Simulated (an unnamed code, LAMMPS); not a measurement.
## Amorphous 62In2O3-38SiO2 (mol %) (89 atoms): cost and accuracy of settings

One fixed geometry of amorphous 62In2O3-38SiO2 (mol %) (89 atoms) is solved on a ladder of settings. A setting counts as converged where the r.m.s. difference of forces stays under 1 % of the r.m.s. force.

Main program and level: unnamed code; Kohn-Sham DFT, PBE, PAW (set soft_2), plane waves.

Report form: the programs' logs are mostly left out.

## Step 1: The starting structure

The cell holds 89 atoms: 26 In, 8 Si and 55 O. Cell: a = 10.817 Å, b = 10.817 Å, c = 10.817 Å, α = 90.0°, β = 90.0°, γ = 90.0°. 89 atoms (26 Sc, 8 Si, 55 O) placed at random at 3.2 g/cm³, melted at 5000 K for 10 ps at fixed volume with the Morse and Coulomb pair potential with partial charges (Pedone, Malavasi, Menziani, Cormack and Segre, J. Phys. Chem. B 110, 11780 (2006)). Quenched from 5000 K to 300 K at 50 K/ps and fixed volume, held 10 ps at zero pressure, then minimised at fixed cell. Then Sc was replaced by In and the cell scaled by 1.031 (the potential has no terms for the new elements, so the cell is a start for a DFT relaxation).

What the set-up can't give: The quench rate of 50 K/ps is orders of magnitude faster than experiment, which tends to freeze in extra defects. The starting topology of bonds comes from the classical model, and needn't be the one that DFT or experiment would give. The Brillouin zone is sampled at Γ only, in a cell whose shortest periodic width is 11 Å.

## Step 2: The classical run that made the cell

A classical potential makes the cell, at a small fraction of what the same run would cost in DFT.

This step: classical MD, Morse and Coulomb pair potential with partial charges (Pedone, Malavasi, Menziani, Cormack and Segre, J. Phys. Chem. B 110, 11780 (2006)) (LAMMPS 22 Jul 2025 - Update 4).

in.lmp

```
# melt-quench of Sc26Si8O55
units metal
atom_style charge
boundary p p p
region box block 0 10.5643 0 10.5643 0 10.5643
create_box 3 box
mass 1 44.9559   # Sc
mass 2 28.0850   # Si
mass 3 15.9990   # O
create_atoms 1 random 26 646084 NULL overlap 1.5 maxtry 2000
create_atoms 2 random 8 646091 NULL overlap 1.5 maxtry 2000
create_atoms 3 random 55 646098 NULL overlap 1.5 maxtry 2000
pair_style hybrid/overlay pedone 5.5 coul/long 8.0
pair_coeff * * coul/long
pair_coeff 1 3 pedone 0.000333 3.144445 3.200000 2.6   # Sc-O
pair_coeff 2 3 pedone 0.340554 2.006700 2.100000 1   # Si-O
pair_coeff 3 3 pedone 0.042395 1.379316 3.618701 22   # O-O
set type 1 charge 1.8
set type 2 charge 2.4
set type 3 charge -1.2
kspace_style pppm 1.0e-4
neigh_modify delay 0 every 1 check yes
thermo_style custom step time temp pe press density
thermo_modify norm yes
timestep 0.002
thermo 100
min_style cg
minimize 1e-4 1e-4 200 2000
reset_timestep 0
velocity all create 5000 646085 mom yes dist gaussian
fix lim all nve/limit 0.05
fix lan all langevin 5000 5000 0.2 646086 zero yes
thermo 500
run 1000 post no
# [... 10 lines left out ...]
thermo 1666
fix md all npt temp 300 300 0.2 iso 0 0 2
run 5000 post no
unfix md
thermo 100
min_style cg
minimize 0 1e-3 2000 20000
write_dump all custom glass.dump id type xs ys zs modify sort id
```

Started as:

```console
$ lmp -in in.lmp -log none -nocite
```

## Step 3: Plane-wave single point

This run is the reference for what follows, at a cutoff of 420 eV.

input.yaml

```yaml
crystal:
  lattice:
    - [10.8172, 0.0, 0.0]
    - [0.0, 10.8172, 0.0]
    - [0.0, 0.0, 10.8172]
  atoms:
    - { symbol: In, position: [0.65209, 0.40333, 0.3303] }
    - { symbol: In, position: [0.44516, 0.63244, 0.19471] }
    - { symbol: In, position: [0.48935, 0.14344, 0.19086] }
    - { symbol: In, position: [0.43449, 0.54544, 0.86498] }
    - { symbol: In, position: [0.25732, 0.38234, 0.67116] }
    - { symbol: In, position: [0.10769, 0.60049, 0.3882] }
    - { symbol: In, position: [0.67386, 0.41783, 0.01973] }
    - { symbol: In, position: [0.97484, 0.35348, 0.27265] }
[... 77 atom lines left out ...]
    - { symbol: O, position: [0.26354, 0.96365, 0.41182] }
    - { symbol: O, position: [0.04397, 0.70102, 0.72794] }
    - { symbol: O, position: [0.69884, 0.22535, 0.9444] }
    - { symbol: O, position: [0.84183, 0.48068, 0.67075] }
kpoints:
  mp_grid: { grid: [1, 1, 1] }
hamiltonian:
  xc: pbe
scf:
  occupations: { method: fermi_dirac, width: 0.025 }
output:
  forces: true
  stress: true
  populations: intrinsic
  dos:
    method: { smearing: { sigma: 0.1 } }
    de: 0.1
    projected: { site_lists: { In: [In], O: [O], Si: [Si] } }
  eigenvalues: true
  bader: true
  write_density: true
  write_potential: true
  volumetric_format: npy
  elf: true
```

Started as:

```console
$ dft run input.yaml --threads 4 --pin off --max-ram 8192MiB --backend cpu --events-out ev --progress --plain --runs-dir out
```

Wall time 3.6 min (4 threads of Intel Xeon Platinum 8488C (Sapphire Rapids), shared host); peak memory 2 GiB.

Read from the output:

```
free energy                                      : -181856.5600 eV
free energy per atom                             : -2043.3321 eV/atom
SCF cycles                                       : 10
pressure                                         : -2.498 GPa
r.m.s. force component                           : 0.3684 eV/Å
longest force                                    : 1.78 eV/Å
Fermi energy                                     : 6.763 eV
gap (highest filled to lowest empty level) : 0.6961 eV
```

The r.m.s. force component of 0.37 eV/Å and the pressure of -2.5 GPa set the scale for the differences below.

## Step 4: Support functions low

With localised support functions most steps grow linearly with size, though the diagonalisation grows faster unless the density matrix is cut; this run measures error and cost at this size.

This step: Kohn-Sham DFT, PBE, PAW (set soft_2), localised support functions (low) (unnamed code).

input.yaml, the sections that differ from step 3:

```yaml
scf:
  occupations: { method: fermi_dirac, width: 0.025 }
  eigensolver: { kind: { support_functions: { accuracy: low } } }
  max_iter: 150
output:
  forces: true
  stress: true
  populations: true
  dos:
    method: { smearing: { sigma: 0.08 } }
    de: 0.1
    projected: { site_lists: { In: [In], O: [O], Si: [Si] } }
# crystal, kpoints, hamiltonian: as in step 3
```

Wall time 2.5 min (4 threads); peak memory 3.2 GiB.

The program notes that the band table was not solved further than the SCF left it and it switched symmetry off.

Keys that differ from the reference: support_functions.accuracy = "low" and scf.max_iter = 150.

Forces differ from the reference by 1.2 meV/Å r.m.s., 0.33 % of their size, within a tolerance of 1 %; the energy by -5.6 meV/atom. The two runs also began from different starting densities, which bears on cycles and time.

## Step 5: Functional PBEsol

PBEsol restores the gradient expansion of exchange for slowly varying densities and usually gives shorter bonds in solids than PBE.

This step: Kohn-Sham DFT, PBEsol, PAW (set soft_2), plane waves (unnamed code).

input.yaml, the sections that differ from step 4:

```yaml
hamiltonian:
  xc: pbesol
scf:
  occupations: { method: fermi_dirac, width: 0.025 }
output:
  forces: true
  stress: true
  populations: true
  dos:
    method: { smearing: { sigma: 0.08 } }
    de: 0.1
    projected: { site_lists: { In: [In], O: [O], Si: [Si] } }
  eigenvalues: true
# crystal, kpoints: as in step 4
```

The job ended after 21 s (4 threads; peak memory 1.9 GiB).

Forces differ from the reference by 58 meV/Å r.m.s., 16 % of their size; the pressure by -4.5 GPa and the gap by -0.075 eV.

## Step 6: Functional r2SCAN (500 eV)

The meta-GGA r2SCAN uses the kinetic energy density as well as the density and its gradient. Besides, the cutoff goes from 420 to 500 eV.

This step: Kohn-Sham DFT, r2SCAN, PAW (set soft_2), plane waves (unnamed code).

input.yaml: that of step 5 with these lines changed.

```diff
@@ -10,3 +10,3 @@
 hamiltonian:
-  xc: pbesol
+  xc: r2scan
 scf:
```

Run time: 35 s. Hardware: 4 threads; peak memory 3.7 GiB; 2.2 min of CPU time.

Forces differ from the reference by 93 meV/Å r.m.s., 25 % of their size; the pressure by -5.4 GPa and the gap by +0.51 eV.

## Step 7: Support functions medium

With localised support functions most steps grow linearly with size, though the diagonalisation grows faster unless the density matrix is cut; this run measures error and cost at this size. Besides, the program derives a nominal cutoff of 464 eV for this run, against the reference's 420.

This step: Kohn-Sham DFT, PBE, PAW (set soft_2), localised support functions (medium) (unnamed code).

input.yaml, the sections that differ from step 6:

```yaml
hamiltonian:
  xc: pbe
scf:
  occupations: { method: fermi_dirac, width: 0.025 }
  eigensolver: { kind: { support_functions: { accuracy: medium } } }
  max_iter: 150
output:
  forces: true
  stress: true
  populations: true
  dos:
    method: { smearing: { sigma: 0.08 } }
    de: 0.1
    projected: { site_lists: { In: [In], O: [O], Si: [Si] } }
# crystal, kpoints: as in step 6
```

Elapsed: 2.5 min, on 4 threads; peak memory 3.2 GiB; 9.4 min of CPU time.

Keys that differ from the reference: support_functions.accuracy = "medium" and scf.max_iter = 150.

Forces differ from the reference by 1.2 meV/Å r.m.s., 0.33 % of their size, within a tolerance of 1 %; the energy by -5.6 meV/atom. The two runs also began from different starting densities, which bears on cycles and time.

## Step 8: Other settings

Changed here: scf.initial_density.chi_scale = 0.0 and scf.lower_state_search = "light".

This step: Kohn-Sham DFT, PBE, PAW (set soft_2), plane waves (unnamed code).

input.yaml, the sections that differ from step 7:

```yaml
kpoints:
  mp_grid: { grid: [1, 1, 1], shift: [0.0, 0.0, 0.0] }
scf:
  occupations: { method: fermi_dirac, width: 0.025 }
  initial_density: { chi_scale: 0.0 }
  lower_state_search: light
output:
  forces: true
  stress: true
  populations: true
  dos:
    method: { smearing: { sigma: 0.08 } }
    de: 0.1
    projected: { site_lists: { In: [In], O: [O], Si: [Si] } }
  eigenvalues: true
# crystal, hamiltonian: as in step 7
```

The job ended after 19 s (4 threads; peak memory 1.9 GiB).

Forces differ from the reference by 0.011 meV/Å r.m.s., 0.0031 % of their size, well within a tolerance of 1 %.

## Step 9: All settings compared

Differences are against the plane-wave reference (Kohn-Sham DFT, PBE, PAW (set soft_2), plane waves), whose r.m.s. force component is 0.368 eV/Å. Energies are set beside the reference only for runs with its functional, potentials and electron count. Times are for 4 threads of Intel Xeon Platinum 8488C (Sapphire Rapids), shared host. The reference's time includes Bader charges, ELF and grids, which some other runs skip.

| run | Δ force, r.m.s. (meV/Å) | share of r.m.s. force (%) | Δ energy (meV/atom) | Δ pressure (GPa) | Δ gap (eV) | cycles | time | host memory (GiB) |
| --- | --- | --- | --- | --- | --- | --- | --- | --- |
| reference | - | - | - | - | - | 10 | 3.6 min | 2.0 |
| support functions low | 1.23 | 0.334 | -5.57 | -0.0167 | 0.002 | 18 | 2.5 min | 3.2 |
| functional PBEsol | 58.1 | 15.8 | - | -4.50 | -0.0754 | 12 | 21 s | 1.9 |
| functional r2SCAN (500 eV) | 92.6 | 25.1 | - | -5.43 | 0.506 | 11 | 35 s | 3.7 |
| support functions medium | 1.23 | 0.334 | -5.58 | -0.0163 | 0.0017 | 21 | 2.5 min | 3.2 |
| scf.initial_density.chi_scale = 0.0 and scf.lower_state_search = "light" | 0.011 | 0.0031 | 0 | 0 | 0 | 15 | 19 s | 1.9 |

## Step 10: The reference in detail

The comparisons rest on this run, so its electronic structure is set out here.

Neighbours are counted within 2.58 Å (O-In), 2.12 Å (O-Si).

Length of the force by element and coordination:

```
element  coordination  atoms  mean length of the force (eV/Å)  spread  least   most
     In           all     26                            0.689   0.299  0.163   1.37
     In             4      5                            0.473   0.216  0.163  0.754
     In             5     13                            0.691   0.314  0.305   1.37
     In             6      8                            0.822   0.235  0.509   1.21
      O           all     55                            0.390   0.146  0.134  0.712
      O             2      8                            0.442   0.135  0.241  0.654
      O             3     39                            0.377   0.143  0.134  0.712
      O             4      8                            0.403   0.161  0.141  0.679
     Si           all      8                             1.19   0.295  0.746   1.78
```

Intrinsic-atomic-orbital charges by element and coordination:

```csv
element,coordination,atoms,mean charge (e),spread,least,most
In,all,26,1.20,0.0248,1.15,1.24
In,4,5,1.23,0.0142,1.21,1.24
In,5,13,1.20,0.0214,1.15,1.24
In,6,8,1.18,0.0157,1.16,1.21
O,all,55,-0.807,0.0311,-0.887,-0.765
O,2,8,-0.863,0.015,-0.887,-0.838
O,3,39,-0.803,0.0198,-0.846,-0.774
O,4,8,-0.772,0.0077,-0.788,-0.765
Si,all,8,1.66,0.0121,1.64,1.68
```

Bader charges by element and coordination:

```csv
element,coordination,atoms,mean Bader charge (e),spread,least,most
In,all,26,1.86,0.0265,1.80,1.90
In,4,5,1.85,0.0252,1.81,1.88
In,5,13,1.85,0.0257,1.80,1.90
In,6,8,1.87,0.0231,1.81,1.90
O,all,55,-1.35,0.145,-1.65,-1.18
O,2,8,-1.55,0.0703,-1.65,-1.47
O,3,39,-1.33,0.127,-1.49,-1.18
O,4,8,-1.21,0.0094,-1.22,-1.19
Si,all,8,3.22,0.0081,3.21,3.24
```

States in the cell by windows of 1 eV, zero at the Fermi level; the larger projections on atomic orbitals stand beside the total:

| from (eV) | to (eV) | total | O p | In p | In s | In d |
| --- | --- | --- | --- | --- | --- | --- |
| -14 | -13 | 162.9 | 3.1 | 0.4 | 0.1 | 157.7 |
| -13 | -12 | 86.9 | 1.3 | 0.6 | 0.2 | 80.9 |
| -12 | -11 | 4.9 | 0.1 | 0.1 | 0.0 | 4.0 |
| -11 | -9 | 0.0 | 0.0 | 0.0 | 0.0 | 0.0 |
| -9 | -8 | 3.9 | 2.4 | 0.1 | 0.2 | 0.1 |
| -8 | -7 | 7.2 | 4.5 | 0.3 | 0.6 | 0.2 |
| -7 | -6 | 18.3 | 11.7 | 0.7 | 3.5 | 0.3 |
| -6 | -5 | 34.0 | 22.9 | 1.8 | 5.8 | 0.4 |
| -5 | -4 | 39.6 | 29.0 | 3.5 | 2.9 | 0.5 |
| -4 | -3 | 52.0 | 41.8 | 5.6 | 1.1 | 0.7 |
| -3 | -2 | 65.3 | 57.2 | 4.3 | 0.7 | 0.9 |
| -2 | -1 | 79.8 | 74.6 | 1.9 | 0.4 | 1.1 |
| -1 | 0 | 29.8 | 28.5 | 0.3 | 0.1 | 0.3 |
| 0 | 1 | 2.0 | 0.2 | 0.0 | 1.2 | 0.0 |
| 1 | 2 | 0.1 | 0.0 | 0.0 | 0.0 | 0.0 |
| 2 | 3 | 10.7 | 3.1 | 1.7 | 4.2 | 0.0 |
| 3 | 4 | 16.8 | 4.7 | 2.5 | 7.2 | 0.0 |
| 4 | 5 | 16.4 | 4.6 | 2.6 | 7.1 | 0.0 |

Between -20 and -14 eV lie 115 more states.

The levels nearest the highest filled one (over half full), pooled over k-points and spins:

```csv
level less the highest filled one (eV),occupation
-0.233,2
-0.175,2
-0.146,2
-0.0877,2
-0.0491,2
0,2
0.696,0
2.49,0
2.77,0
2.98,0
3.01,0
3.22,0
```

Valence density in the ab plane at fractional z = 0.195, with atoms of In and Si and O within 0.2 Å of it. It is the smooth field of the valence electrons, not physical close to the nuclei.

Ten steps, logarithmic in the rise over the least value, from '_' (0 e/Å³) to '@' (11 e/Å³), each cell a mean:
```
**%%%%**--::....::::--::..____..::++####**--..__________..--
**%%%%**--..______......________..--==++==--::......____..--
--====--..________......________..::::::::::--------::......
........________..::----::..____..::::::..--==**##**==::..__
________________::--++==--..__..::------::--++##%%%%++::____
________________::--====--::....::------::::--++##**==::____
________________..::::----==--::::::::::......------::..____
..________________..::==##%%##++::....________..::----::....
--::::........::::::--++%%@@@@**--..________....--====--::::
****==::..::--++**++--==##%%%%++::..______..::::----==----++
%%%%**--..::++%%%%##==--==++==--..____..::==****==--::::==**
####++::..::++##%%##==::........______..--**%%%%**--....--++
====::..__..--==++==::....__..________..--**%%%%**--....::--
::::..______..::::::::..____________....::--++++--::....::::
--::..______....------::..________..::::::............::--==
==::............::----::....____..--++++--::..______..::====
--::..::::::....::::----::..__..::++##%%**--..____....::----
......------::....::::--::::::::--++%%%%**==::........::::::
____..::--::....__....::::==++++====++++==----==--::::......
______..::::....____....--##%%%%**==--::::--++**++==::..____
______..::::--::......::==%%@@@@##==::....--++**++--::______
____....--==++==--::------**####**------::::------::..______
..::::::--==++==--======----------==****++--......__________
==****==----------==++==::......--++%%%%##==..____________::
```
Columns run along a (10.8 Å), rows up along b (10.8 Å). Atoms in or near the plane, at fractional coordinates: In at (0.45, 0.63), In at (0.49, 0.14), Si at (0.67, 0.85), O at (0.63, 0.28), O at (0.27, 0.54), O at (0.63, 0.00), O at (0.76, 0.50), O at (0.06, 0.96), O at (0.02, 0.55), O at (0.81, 0.81).

[end of part 1 of 2]

[Logs are printed without paths, hosts, clocks, repeated set-up lines and the standing remarks that a program may print on its own settings, such as how far it seeks lower states.]

[Hosts, paths, dates, database ids (printed as entryN), source tags and the programs' standing remarks are cut or masked in the printed files.]
